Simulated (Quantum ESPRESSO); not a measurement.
**NiS: magnetism against biaxial strain**

How does biaxial strain change the magnetic state of NiS?

Calculated with Quantum ESPRESSO 7.5; PBE with U = 6 eV on Ni d (ortho-atomic projectors); plane waves with GBRV 1.5 PBE potentials, no spin-orbit coupling.

The database entry behind the starting cell differs from later determinations by our own check (about 0.4 % short), so it need not match the best structure at ambient conditions.

**1. Set-up**

Symmetry: P6_3/mmc, No. 194, hexagonal system. The conventional cell has a = 3.425 Å, b = 3.425 Å, c = 5.340 Å, α = 90.00°, β = 90.00°, γ = 120.00°. Nearest to Ni lie 6 S at 2.39 Å and 2 Ni at 2.67 Å. Nearest to S lie 6 Ni at 2.39 Å. Farther neighbours and most contacts between anions are not listed.

The cell comes from the Crystallography Open Database.

**2. Biaxial 0.96, ferro ++**

Lengths in the Cartesian xy plane scale by the factor; z is kept. Atoms keep their fractional places. Seeded atoms are those given a starting moment.

pw.in reads:

```
&CONTROL
  calculation = 'scf'
  prefix = 'pwscf'
  outdir = './tmp'
  pseudo_dir = './pseudo'
  disk_io = 'nowf'
  tprnfor = .true.
  tstress = .true.
/
&SYSTEM
  ibrav = 0
  nat = 4
  ntyp = 2
  ecutwfc = 40
  ecutrho = 280
  nbnd = 35
  occupations = 'smearing'
  smearing = 'fd'
  degauss = 0.00367493
  nspin = 2
  starting_magnetization(1) = 0.1111
  starting_magnetization(2) = 0
/
&ELECTRONS
  conv_thr = 8d-09
  electron_maxstep = 150
  mixing_beta = 0.3
/
ATOMIC_SPECIES
Ni     58.6934 ni_pbe_v1.4.uspp.F.UPF
S      32.0600 s_pbe_v1.4.uspp.F.UPF
CELL_PARAMETERS bohr
   6.2134194978    0.0000000000    0.0000000000
  -3.1067097489    5.3809791295    0.0000000000
   0.0000000000    0.0000000000   10.0911375055
ATOMIC_POSITIONS crystal
Ni      0.0000000000    0.0000000000    0.0000000000
Ni      0.0000000000    0.0000000000    0.5000000000
S       0.3333333333    0.6666666667    0.2500000000
S       0.6666666667    0.3333333333    0.7500000000
K_POINTS automatic
8 8 4 0 0 0
HUBBARD {ortho-atomic}
U Ni-3d 6.0000
```

Command:

```
> OMP_NUM_THREADS=1 mpirun -n 2 pw.x -nk 2 -in pw.in > pw.out
```

Output:

```text
Program PWSCF v.7.5 starts

     Message from routine setup:
     using ibrav=0 with symmetry is DISCOURAGED, use correct ibrav instead

     K-points division:     npool     =       2
     Subspace diagonalization in iterative solution of the eigenvalue problem:

     bravais-lattice index     =            0
     lattice parameter (alat)  =       6.2134  a.u.
     unit-cell volume          =     337.3899 (a.u.)^3
     number of atoms/cell      =            4
     number of atomic types    =            2
     number of electrons       =        48.00
     number of Kohn-Sham states=           35
     kinetic-energy cutoff     =      40.0000  Ry
     charge density cutoff     =     280.0000  Ry
     scf convergence threshold =      8.0E-09
     mixing beta               =       0.3000
     number of iterations used =            8  plain     mixing
     Exchange-correlation=  SLA  PW   PBX  PBC
                           (   1   4   3   4   0   0   0)
     Hubbard projectors: ortho-atomic
     Hubbard parameters of DFT+U (Dudarev formulation) in eV:
     U(Ni-3d) =  6.0000

     Internal variables: lda_plus_u =T, lda_plus_u_kind = 0

     Internal variables: orbital_resolved =F, hub_pot_fix =F, apply_U = F

     celldm(1)=   6.213419  celldm(2)=   0.000000  celldm(3)=   0.000000
     celldm(4)=   0.000000  celldm(5)=   0.000000  celldm(6)=   0.000000

     crystal axes: (cart. coord. in units of alat)
               a(1) = (   1.000000   0.000000   0.000000 )
               a(2) = (  -0.500000   0.866025   0.000000 )
               a(3) = (   0.000000   0.000000   1.624088 )

     reciprocal axes: (cart. coord. in units 2 pi/alat)
               b(1) = (  1.000000  0.577350 -0.000000 )
               b(2) = (  0.000000  1.154701  0.000000 )
               b(3) = (  0.000000 -0.000000  0.615730 )

     PseudoPot. # 1 for Ni read from file:
     ni_pbe_v1.4.uspp.F.UPF
     Pseudo is Ultrasoft + core correction, Zval = 18.0

     PseudoPot. # 2 for S  read from file:
     s_pbe_v1.4.uspp.F.UPF
     Pseudo is Ultrasoft + core correction, Zval =  6.0

     atomic species   valence    mass     pseudopotential
     Ni               18.00    58.69340     Ni( 1.00)
     S                 6.00    32.06000     S ( 1.00)

     Starting magnetic structure
     atomic species   magnetization
     Ni              0.111
     S               0.000

     24 Sym. Ops., with inversion, found (12 have fractional translation)

   Cartesian axes

     site n.     atom                  positions (alat units)
         1        Ni     tau(   1) = (   0.0000000   0.0000000   0.0000000  )
         2        Ni     tau(   2) = (   0.0000000   0.0000000   0.8120438  )
         3        S      tau(   3) = (  -0.0000000   0.5773503   0.4060219  )
         4        S      tau(   4) = (   0.5000000   0.2886751   1.2180657  )

     number of k points=    30  Fermi-Dirac smearing, width (Ry)=  0.0037
                       cart. coord. in units 2pi/alat
        k(    1) = (   0.0000000   0.0000000   0.0000000), wk =   0.0039062
        k(    2) = (   0.0000000   0.0000000   0.1539326), wk =   0.0078125
        k(    3) = (   0.0000000   0.0000000  -0.3078652), wk =   0.0039062
        k(    4) = (   0.0000000   0.1443376   0.0000000), wk =   0.0234375
        k(    5) = (   0.0000000   0.1443376   0.1539326), wk =   0.0468750
        [... 25 further k-points ...]

     Dense  grid:    26741 G-vectors     FFT dimensions: (  36,  36,  54)

     Smooth grid:    11585 G-vectors     FFT dimensions: (  25,  25,  48)

     Check: negative core charge=   -0.000010
     Generating pointlists ...
     new r_m :   0.2912 (alat units)  1.8091 (a.u.) for type    1
     new r_m :   0.2912 (alat units)  1.8091 (a.u.) for type    2

     Initial potential from superposition of free atoms

     starting charge      43.9999, renormalised to      48.0000

     STARTING HUBBARD OCCUPATIONS:

     =================== HUBBARD OCCUPATIONS ===================
     ------------------------ ATOM    1 ------------------------
     Tr[ns(  1)] (up, down, total) =   5.00000  3.00000  8.00000
     Atomic magnetic moment for atom   1 =   2.00000
     [... lines left out ...]
     ------------------------ ATOM    2 ------------------------
     Tr[ns(  2)] (up, down, total) =   5.00000  3.00000  8.00000
     Atomic magnetic moment for atom   2 =   2.00000
     [... lines left out ...]
     Number of occupied Hubbard levels =   16.0000

     Atomic wfc used for Hubbard projectors are orthogonalized

     Starting wfcs are   34 randomized atomic wfcs +    1 random wfcs

     Self-consistent Calculation

     iteration #  1     ecut=    40.00 Ry     beta= 0.30
     Davidson diagonalization with overlap
     ethr =  1.00E-02,  avg # of iterations =  6.2

     =================== HUBBARD OCCUPATIONS ===================
     ------------------------ ATOM    1 ------------------------
     Tr[ns(  1)] (up, down, total) =   1.44755  0.66525  2.11280
     Atomic magnetic moment for atom   1 =   0.78230
     [... lines left out ...]
     ------------------------ ATOM    2 ------------------------
     Tr[ns(  2)] (up, down, total) =   1.44755  0.66525  2.11280
     Atomic magnetic moment for atom   2 =   0.78230
     [... lines left out ...]
     Number of occupied Hubbard levels =    4.2256

     total energy              =    -706.85361760 Ry
     estimated scf accuracy    <      87.99082302 Ry

     total magnetization       =     1.34 Bohr mag/cell
     absolute magnetization    =     1.82 Bohr mag/cell

     iteration #  2     ecut=    40.00 Ry     beta= 0.30
     Davidson diagonalization with overlap
     ethr =  1.00E-02,  avg # of iterations =  3.0

     total energy              =    -732.15179195 Ry
     estimated scf accuracy    <      31.25044346 Ry

     total magnetization       =     0.10 Bohr mag/cell
     absolute magnetization    =     0.15 Bohr mag/cell

     [... further iterations left out ...]

     iteration # 46     ecut=    40.00 Ry     beta= 0.30
     Davidson diagonalization with overlap
     ethr =  1.89E-11,  avg # of iterations =  2.0

     total energy              =    -734.41217917 Ry
     estimated scf accuracy    <          9.9E-09 Ry

     total magnetization       =     3.62 Bohr mag/cell
     absolute magnetization    =     3.63 Bohr mag/cell

     iteration # 47     ecut=    40.00 Ry     beta= 0.30
     Davidson diagonalization with overlap
     ethr =  1.89E-11,  avg # of iterations =  2.2

     Magnetic moment per site  (integrated on atomic sphere of radius R)
     atom   1 (R=0.291)  charge= 16.2806  magn=  1.4333
     atom   2 (R=0.291)  charge= 16.2806  magn=  1.4333
     atom   3 (R=0.291)  charge=  4.0168  magn=  0.2522
     atom   4 (R=0.291)  charge=  4.0168  magn=  0.2522

     End of self-consistent calculation

     =================== HUBBARD OCCUPATIONS ===================
     ------------------------ ATOM    1 ------------------------
     Tr[ns(  1)] (up, down, total) =   4.92146  3.53292  8.45438
     Atomic magnetic moment for atom   1 =   1.38854
     [... lines left out ...]
     ------------------------ ATOM    2 ------------------------
     Tr[ns(  2)] (up, down, total) =   4.92146  3.53292  8.45438
     Atomic magnetic moment for atom   2 =   1.38854
     [... lines left out ...]
     Number of occupied Hubbard levels =   16.9088

     [... lines left out ...]
     the Fermi energy is    14.3585 ev

!    total energy              =    -734.41217919 Ry
     estimated scf accuracy    <          1.9E-09 Ry
     smearing contrib. (-TS)   =      -0.00071194 Ry
     internal energy E=F+TS    =    -734.41146725 Ry

     The total energy is F=E-TS. E is the sum of the following terms:
     one-electron contribution =    -496.50676395 Ry
     hartree contribution      =     275.44297910 Ry
     xc contribution           =     -88.59640744 Ry
     ewald contribution        =    -425.00554669 Ry
     Hubbard energy            =       0.25427173 Ry

     total magnetization       =     3.62 Bohr mag/cell
     absolute magnetization    =     3.63 Bohr mag/cell

     convergence has been achieved in  47 iterations

     Forces acting on atoms (cartesian axes, Ry/au):

     atom    1 type  1   force =     0.00000000   -0.00000000   -0.00000000
     atom    2 type  1   force =     0.00000000    0.00000000    0.00000000
     atom    3 type  2   force =     0.00000000    0.00000000    0.00000000
     atom    4 type  2   force =     0.00000000    0.00000000    0.00000000

     Total force =     0.000000     Total SCF correction =     0.000000

     Computing stress (Cartesian axis) and pressure

          total   stress  (Ry/bohr**3)                   (kbar)     P=      294.73
   0.00195242   0.00000000   0.00000000          287.21        0.00        0.00
   0.00000000   0.00195242   0.00000000            0.00      287.21        0.00
   0.00000000   0.00000000   0.00210579            0.00        0.00      309.77

=------------------------------------------------------------------------------=
   JOB DONE.
=------------------------------------------------------------------------------=
```

Wall time 89 s (2 MPI ranks of Intel Xeon Platinum 8488C (Sapphire Rapids), shared host); peak memory 0.29 GiB.

Spin moment in the atom's sphere by atom:

| atom | spin moment in the atom's sphere (μB) |
| --- | --- |
| Ni1 | 1.43 |
| Ni2 | 1.43 |
| S3 | 0.25 |
| S4 | 0.25 |

This step gave:

* smearing term TS: 0.009686 eV
* pressure: 29.47 GPa
* magnetization: 3.618 μB
* absolute magnetization: 3.633 μB
* final state: ferromagnetic

**3. Biaxial 0.96, antiferro +-**

pw.in reads:

```
&CONTROL
  calculation = 'scf'
  prefix = 'pwscf'
  outdir = './tmp'
  pseudo_dir = './pseudo'
  disk_io = 'nowf'
  tprnfor = .true.
  tstress = .true.
/
&SYSTEM
  ibrav = 0
  nat = 4
  ntyp = 3
  ecutwfc = 40
  ecutrho = 280
  nbnd = 33
  occupations = 'smearing'
  smearing = 'fd'
  degauss = 0.00367493
  nspin = 2
  starting_magnetization(1) = 0.1111
  starting_magnetization(2) = -0.1111
  starting_magnetization(3) = 0
/
&ELECTRONS
  conv_thr = 8d-09
  electron_maxstep = 150
  mixing_beta = 0.3
/
ATOMIC_SPECIES
Ni1    58.6934 ni_pbe_v1.4.uspp.F.UPF
Ni2    58.6934 ni_pbe_v1.4.uspp.F.UPF
S      32.0600 s_pbe_v1.4.uspp.F.UPF
CELL_PARAMETERS bohr
   6.2134194978    0.0000000000    0.0000000000
  -3.1067097489    5.3809791295    0.0000000000
   0.0000000000    0.0000000000   10.0911375055
ATOMIC_POSITIONS crystal
Ni1     0.0000000000    0.0000000000    0.0000000000
Ni2     0.0000000000    0.0000000000    0.5000000000
S       0.3333333333    0.6666666667    0.2500000000
S       0.6666666667    0.3333333333    0.7500000000
K_POINTS automatic
8 8 4 0 0 0
HUBBARD {ortho-atomic}
U Ni1-3d 6.0000
U Ni2-3d 6.0000
```

Output:

```text
     [... lines left out ...]
Program PWSCF v.7.5 starts
     [... lines left out ...]
     number of atoms/cell      =            4
     [... lines left out ...]
     number of electrons       =        48.00
     number of Kohn-Sham states=           33
     kinetic-energy cutoff     =      40.0000  Ry
     charge density cutoff     =     280.0000  Ry
     scf convergence threshold =      8.0E-09
     [... lines left out ...]
     12 Sym. Ops., with inversion, found
     [... lines left out ...]
     number of k points=    35  Fermi-Dirac smearing, width (Ry)=  0.0037
     [... lines left out ...]
     iteration # 22     ecut=    40.00 Ry     beta= 0.30
     [... lines left out ...]
     Magnetic moment per site  (integrated on atomic sphere of radius R)
     atom   1 (R=0.291)  charge= 16.3069  magn=  1.2881
     atom   2 (R=0.291)  charge= 16.3069  magn= -1.2880
     atom   3 (R=0.291)  charge=  4.0027  magn= -0.0000
     atom   4 (R=0.291)  charge=  4.0027  magn= -0.0000
     [... lines left out ...]
     Tr[ns(  1)] (up, down, total) =   4.90107  3.61039  8.51146
     [... lines left out ...]
     Tr[ns(  2)] (up, down, total) =   3.61042  4.90107  8.51149
     [... lines left out ...]
     the Fermi energy is    14.6933 ev
!    total energy              =    -734.45802780 Ry
     estimated scf accuracy    <          6.7E-09 Ry
     smearing contrib. (-TS)   =      -0.00000051 Ry
     [... lines left out ...]
     total magnetization       =     0.00 Bohr mag/cell
     absolute magnetization    =     2.98 Bohr mag/cell
     convergence has been achieved in  22 iterations
     [... lines left out ...]
     Total force =     0.000004     Total SCF correction =     0.000022
     [... lines left out ...]
          total   stress  (Ry/bohr**3)                   (kbar)     P=      253.58
     [... lines left out ...]
```

Wall time 52 s (2 MPI ranks); peak memory 0.3 GiB; 1.7 min of CPU time.

Spin moment in the atom's sphere by atom:

| atom | spin moment in the atom's sphere (μB) |
| --- | --- |
| Ni1 | 1.29 |
| Ni2 | -1.29 |
| S3 | 0.00 |
| S4 | 0.00 |

Numbers from this step:

| Quantity | Value |
| --- | --- |
| smearing term TS | 6.98e-6 eV |
| pressure | 25.36 GPa |
| magnetization | 0 μB |
| absolute magnetization | 2.975 μB |
| final state | antiferromagnetic |

**4. Biaxial 0.96, no spin polarisation**

pw.in reads:

```
&CONTROL
  calculation = 'scf'
  prefix = 'pwscf'
  outdir = './tmp'
  pseudo_dir = './pseudo'
  disk_io = 'nowf'
  tprnfor = .true.
  tstress = .true.
/
&SYSTEM
  ibrav = 0
  nat = 4
  ntyp = 2
  ecutwfc = 40
  ecutrho = 280
  nbnd = 33
  occupations = 'smearing'
  smearing = 'fd'
  degauss = 0.00367493
/
&ELECTRONS
  conv_thr = 8d-09
  electron_maxstep = 150
  mixing_beta = 0.3
/
ATOMIC_SPECIES
Ni     58.6934 ni_pbe_v1.4.uspp.F.UPF
S      32.0600 s_pbe_v1.4.uspp.F.UPF
CELL_PARAMETERS bohr
   6.2134194978    0.0000000000    0.0000000000
  -3.1067097489    5.3809791295    0.0000000000
   0.0000000000    0.0000000000   10.0911375055
ATOMIC_POSITIONS crystal
Ni      0.0000000000    0.0000000000    0.0000000000
Ni      0.0000000000    0.0000000000    0.5000000000
S       0.3333333333    0.6666666667    0.2500000000
S       0.6666666667    0.3333333333    0.7500000000
K_POINTS automatic
8 8 4 0 0 0
HUBBARD {ortho-atomic}
U Ni-3d 6.0000
```

Output:

```text
     [... lines left out ...]
Program PWSCF v.7.5 starts
     [... lines left out ...]
     number of atoms/cell      =            4
     [... lines left out ...]
     number of electrons       =        48.00
     number of Kohn-Sham states=           33
     kinetic-energy cutoff     =      40.0000  Ry
     charge density cutoff     =     280.0000  Ry
     scf convergence threshold =      8.0E-09
     [... lines left out ...]
     24 Sym. Ops., with inversion, found (12 have fractional translation)
     [... lines left out ...]
     number of k points=    30  Fermi-Dirac smearing, width (Ry)=  0.0037
     [... lines left out ...]
     iteration # 16     ecut=    40.00 Ry     beta= 0.30
     [... lines left out ...]
     Tr[ns(  1)] =   8.80406
     [... lines left out ...]
     Tr[ns(  2)] =   8.80406
     [... lines left out ...]
     the Fermi energy is    14.1632 ev
!    total energy              =    -734.37495321 Ry
     estimated scf accuracy    <          5.6E-09 Ry
     smearing contrib. (-TS)   =      -0.00130781 Ry
     [... lines left out ...]
     convergence has been achieved in  16 iterations
     [... lines left out ...]
     Total force =     0.000000     Total SCF correction =     0.000000
     [... lines left out ...]
          total   stress  (Ry/bohr**3)                   (kbar)     P=       89.90
     [... lines left out ...]
```

Run time: 20 s. Hardware: 2 MPI ranks; peak memory 0.24 GiB; 40 s of CPU time.

Numbers from this step:

```
smearing term TS : 0.01779 eV
pressure         : 8.99 GPa
final state      : non-magnetic (no spin polarisation)
```

(Part 1 of 2 ends here.)

[Logs and program files are shortened in this print: banners, set-up blocks, solver, clock and traceback lines can be left out without a mark of their own.]

[Logs are printed without paths, hosts, clocks, repeated set-up lines and the standing remarks that a program may print on its own settings, such as how far it seeks lower states.]

[Hosts, paths, dates, database ids (printed as entryN), source tags and the programs' standing remarks are cut or masked in the printed files.]

[Where a cell is said to come from a database of computed structures, the database is the Materials Project.]
